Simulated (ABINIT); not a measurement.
# BaTe (Fm-3m): G0W0 with and without spin-orbit coupling, part 2 of 2

Aim: spinor G0W0 for BaTe (Fm-3m) beside the scalar-relativistic result.

ABINIT 10.8.3; PBE and many-body steps on it, plane waves. Known limits of the many-body steps: not at the basis limit; screening head approximate; no spin-orbit coupling in some runs; coarse k mesh.

So far. Step 4 (Scalar-relativistic): The gap on the mesh goes from 1.59 eV to 1.99 eV, a correction of +0.40 eV. Step 5 (Empty states on the mesh, 2×2×2 mesh, 126 bands): On this mesh the gap is 1.261 eV.

The database entry behind the starting cell differs from later determinations by our own check (about 0.2 % short), so it need not match the best structure at ambient conditions.

## (7) With spin-orbit coupling

This step: G0W0 on PBE with spin-orbit coupling, plane waves, norm-conserving pseudopotentials.

The input, run.abi:

```
acell 3*1.0 Angstrom
rprim 
  -0.000000000000 3.493000000000 3.493000000000
  3.493000000000 -0.000000000000 3.493000000000
  3.493000000000 3.493000000000 -0.000000000000
ntypat 2
znucl 56 52
natom 2
typat 1 2
xred 
  0.000000000000 0.000000000000 0.000000000000
  0.500000000000 0.500000000000 0.500000000000
pp_dirpath "pseudos"
pseudos "Ba.upf, Te.upf"
ecut 39
nspinor 2
ngkpt 2 2 2
nshiftk 1
shiftk 0 0 0
kptopt 1
chksymbreak 0
istwfk *1
occopt 1
irdwfk 1
optdriver 4
nband 116
gwcalctyp 0
ecutsigx 39
symsigma 0
nkptgw 2
kptgw 
  0.0000000000 0.0000000000 0.0000000000
  0.5000000000 0.5000000000 0.0000000000
bdgw 
  31 38
  31 38
ecuteps 3.6
irdscr 1
ppmodel 1
indata_prefix "in"
outdata_prefix "out"
tmpdata_prefix "tmp"
```

Started as:

```bash
> OMP_NUM_THREADS=1 mpirun -n 4 abinit run.abi > log
```

Numbers of over 12 decimals in the logs are rounded to 6 here.

The program printed:

```text
.Version 10.8.3 of ABINIT. v10.8.2 released Aug 2026.

 Symmetries : space group Fm -3 m (#225); Bravais cF (face-center cubic)
[... echo of the input left out ...]
== DATASET  1 ==================================================================
-   mpi_nproc: 4, omp_nthreads: 1 (-1 if OMP is not activated)

--- !DatasetInfo
iteration_state: {dtset: 1, }
dimensions: {natom: 2, nkpt: 3, mband: 116, nsppol: 1, nspinor: 2, nspden: 1, mpw: 6735, }
cutoff_energies: {ecut:  39.0, pawecutdg:  -1.0, }
electrons: {nelect:   3.40000000E+01, charge:   0.00000000E+00, occopt:   1.00000000E+00, tsmear:   1.00000000E-02, }

 SIGMA: Calculation of the GW corrections

 Based on a program developped by R.W. Godby, V. Olevano, G. Onida, and L. Reining.
 Incorporated in ABINIT by V. Olevano, G.-M. Rignanese, and M. Torrent.
.Using double precision arithmetic ; gwpc =  8

[... cell and pseudopotentials left out ...]
--------------------------------------------------------------------------------

 ==== K-mesh for the wavefunctions ====
 Number of points in the irreducible wedge :     3
[... list of points left out ...]
 Together with 48 symmetry operations and time-reversal symmetry
 yields     8 points in the full Brillouin Zone.

 ==== Q-mesh for screening function ====
 Number of points in the irreducible wedge :     3
[... list of points left out ...]
 Together with 48 symmetry operations and time-reversal symmetry
 yields     8 points in the full Brillouin Zone.

 vcoul_init : cutoff-mode = AUXILIARY_FUNCTION
 q-points for optical limit:   1
     1)      0.000010    0.000020    0.000030
 setmesh: FFT mesh size selected  =    54x   54x   54
          total number of points  =       157464

 Number of electrons calculated from density =   34.0000; Expected =   34.0000
[...]
number of omega for Sigma on real axis              0
 max omega for Sigma on real axis  [eV]           0.00
 zcut for avoiding poles [eV]                     0.10

 EPSILON^-1 parameters (SCR file):
 dimension of the eps^-1 matrix on file            169
 dimension of the eps^-1 matrix used               169
 number of plane-waves for wavefunctions          6735
 number of bands                                   116
 number of q-points in IBZ                           3
 number of frequencies                               2
 number of real frequencies                          1
 number of imag frequencies                          1

 matrix elements of self-energy operator (all in [eV])

 Perturbative Calculation

--- !SelfEnergy_ee
iteration_state: {dtset: 1, }
kpoint     : [   0.000,    0.000,    0.000, ]
spin       : 1
KS_gap     :    2.655
QP_gap     :    3.372
Delta_QP_KS:    0.716
data: !SigmaeeData |
     Band     E0 <VxcDFT>   SigX SigC(E0)      Z dSigC/dE  Sig(E)    E-E0       E
       31   4.935 -12.292 -14.296   2.035   0.811  -0.233 -12.267   0.026   4.960
       32   4.935 -12.292 -14.300   2.035   0.811  -0.233 -12.270   0.023   4.957
       33   4.935 -12.292 -14.290   2.032   0.811  -0.233 -12.265   0.028   4.962
[...]
--- !SelfEnergy_ee
iteration_state: {dtset: 1, }
kpoint     : [   0.500,    0.500,    0.000, ]
spin       : 1
KS_gap     :    1.630
QP_gap     :    2.162
Delta_QP_KS:    0.532
data: !SigmaeeData |
     Band     E0 <VxcDFT>   SigX SigC(E0)      Z dSigC/dE  Sig(E)    E-E0       E
[...]
37   9.136 -10.516  -5.723  -3.391   0.809  -0.237  -9.382   1.133  10.269
       38   9.136 -10.516  -5.723  -3.391   0.809  -0.237  -9.382   1.133  10.270

== END DATASET(S) ==============================================================
================================================================================

 -outvars: echo values of variables after computation  --------
           etotal      0.0000000000E+00
            nband         116
             nkpt           3
          spgroup         225
 [... the other variables as echoed above ...]

 Calculation completed.
```

Wall time 29 s (4 MPI ranks of Intel Xeon Platinum 8375C at 2.90GHz (Ice Lake), shared host); peak memory 1.6 GiB; 1.9 min of CPU time.

Numbers from this step:

- G0W0 gap on the points computed: 1.718 eV
- starting gap on the mesh: 1.261 eV
- k of the valence top: 0, 0, 0
- k of the conduction bottom: 0.5, 0.5, 0
- Z at the valence top: 0.811
- Z at the conduction bottom: 0.819
- least direct G0W0 gap on the computed points: 2.161 eV

Against G0W0 in ABINIT (2×2×2 mesh, 58 bands, screening to 98 eV, Godby-Needs plasmon pole), the gap moves by −0.277 eV.

## (8) Side by side

Times are wall times on 4 MPI ranks of Intel Xeon Platinum 8375C at 2.90GHz (Ice Lake), shared host, good to a factor of about two. A run's time includes the screening step that it read.

```csv
run,mesh,bands,screening cutoff (eV),DFT gap (eV),gap on the mesh (eV),direct (eV),ε∞ used,time
scalar-relativistic,2×2×2,58,98,1.593,1.995,2.434,12.00,9.9 s
with spin-orbit coupling,2×2×2,116,98,1.261,1.718,2.161,13.20,48 s
```

## (9) Outcome

```json
{
 "scalar-relativistic": "1.995 eV",
 "with spin-orbit coupling": "1.718 eV",
 "known limits": "not at the basis limit; screening head approximate; no spin-orbit coupling in some runs; coarse k mesh"
}
```

What this shows: With spin-orbit coupling: −0.277 eV against scalar-relativistic, −0.332 eV of it in the start. Bands and cutoff are finite, so the gap is not at the basis limit. The miss can reach some tenths of an eV and take either sign; the mesh is an error of its own. In the G0W0 runs levels were corrected at 2 k points alone, so a gap called «on the mesh» is the least over those, and an edge elsewhere would be missed. The 2×2×2 mesh is coarse for this cell, which bears on the long-range parts of exchange and screening. The long-wavelength limit of the screening leaves out the non-local commutator, which shifts ε∞.

[Paths, hosts, dates, memory and timing lines, banners, echoed tables and standing remarks are left out of the program output.]

[Logs are printed without paths, hosts, clocks, repeated set-up lines and the standing remarks that a program may print on its own settings, such as how far it seeks lower states.]

[Runs of the session that timed out or met a known fault of the program may be left out.]

[Hosts, paths, dates, database ids (printed as entryN), source tags and the programs' standing remarks are cut or masked in the printed files.]

[G0W0 gaps are taken among the corrected bands and points alone; a level outside them can change the order at an edge.]

[Where the unnamed code stands beside ABINIT at settings called matched, ABINIT's density can come from a denser mesh and the files from another edition; pairs whose starting gaps differed by over 0.03 eV were left out, so agreement reads better than it is.]
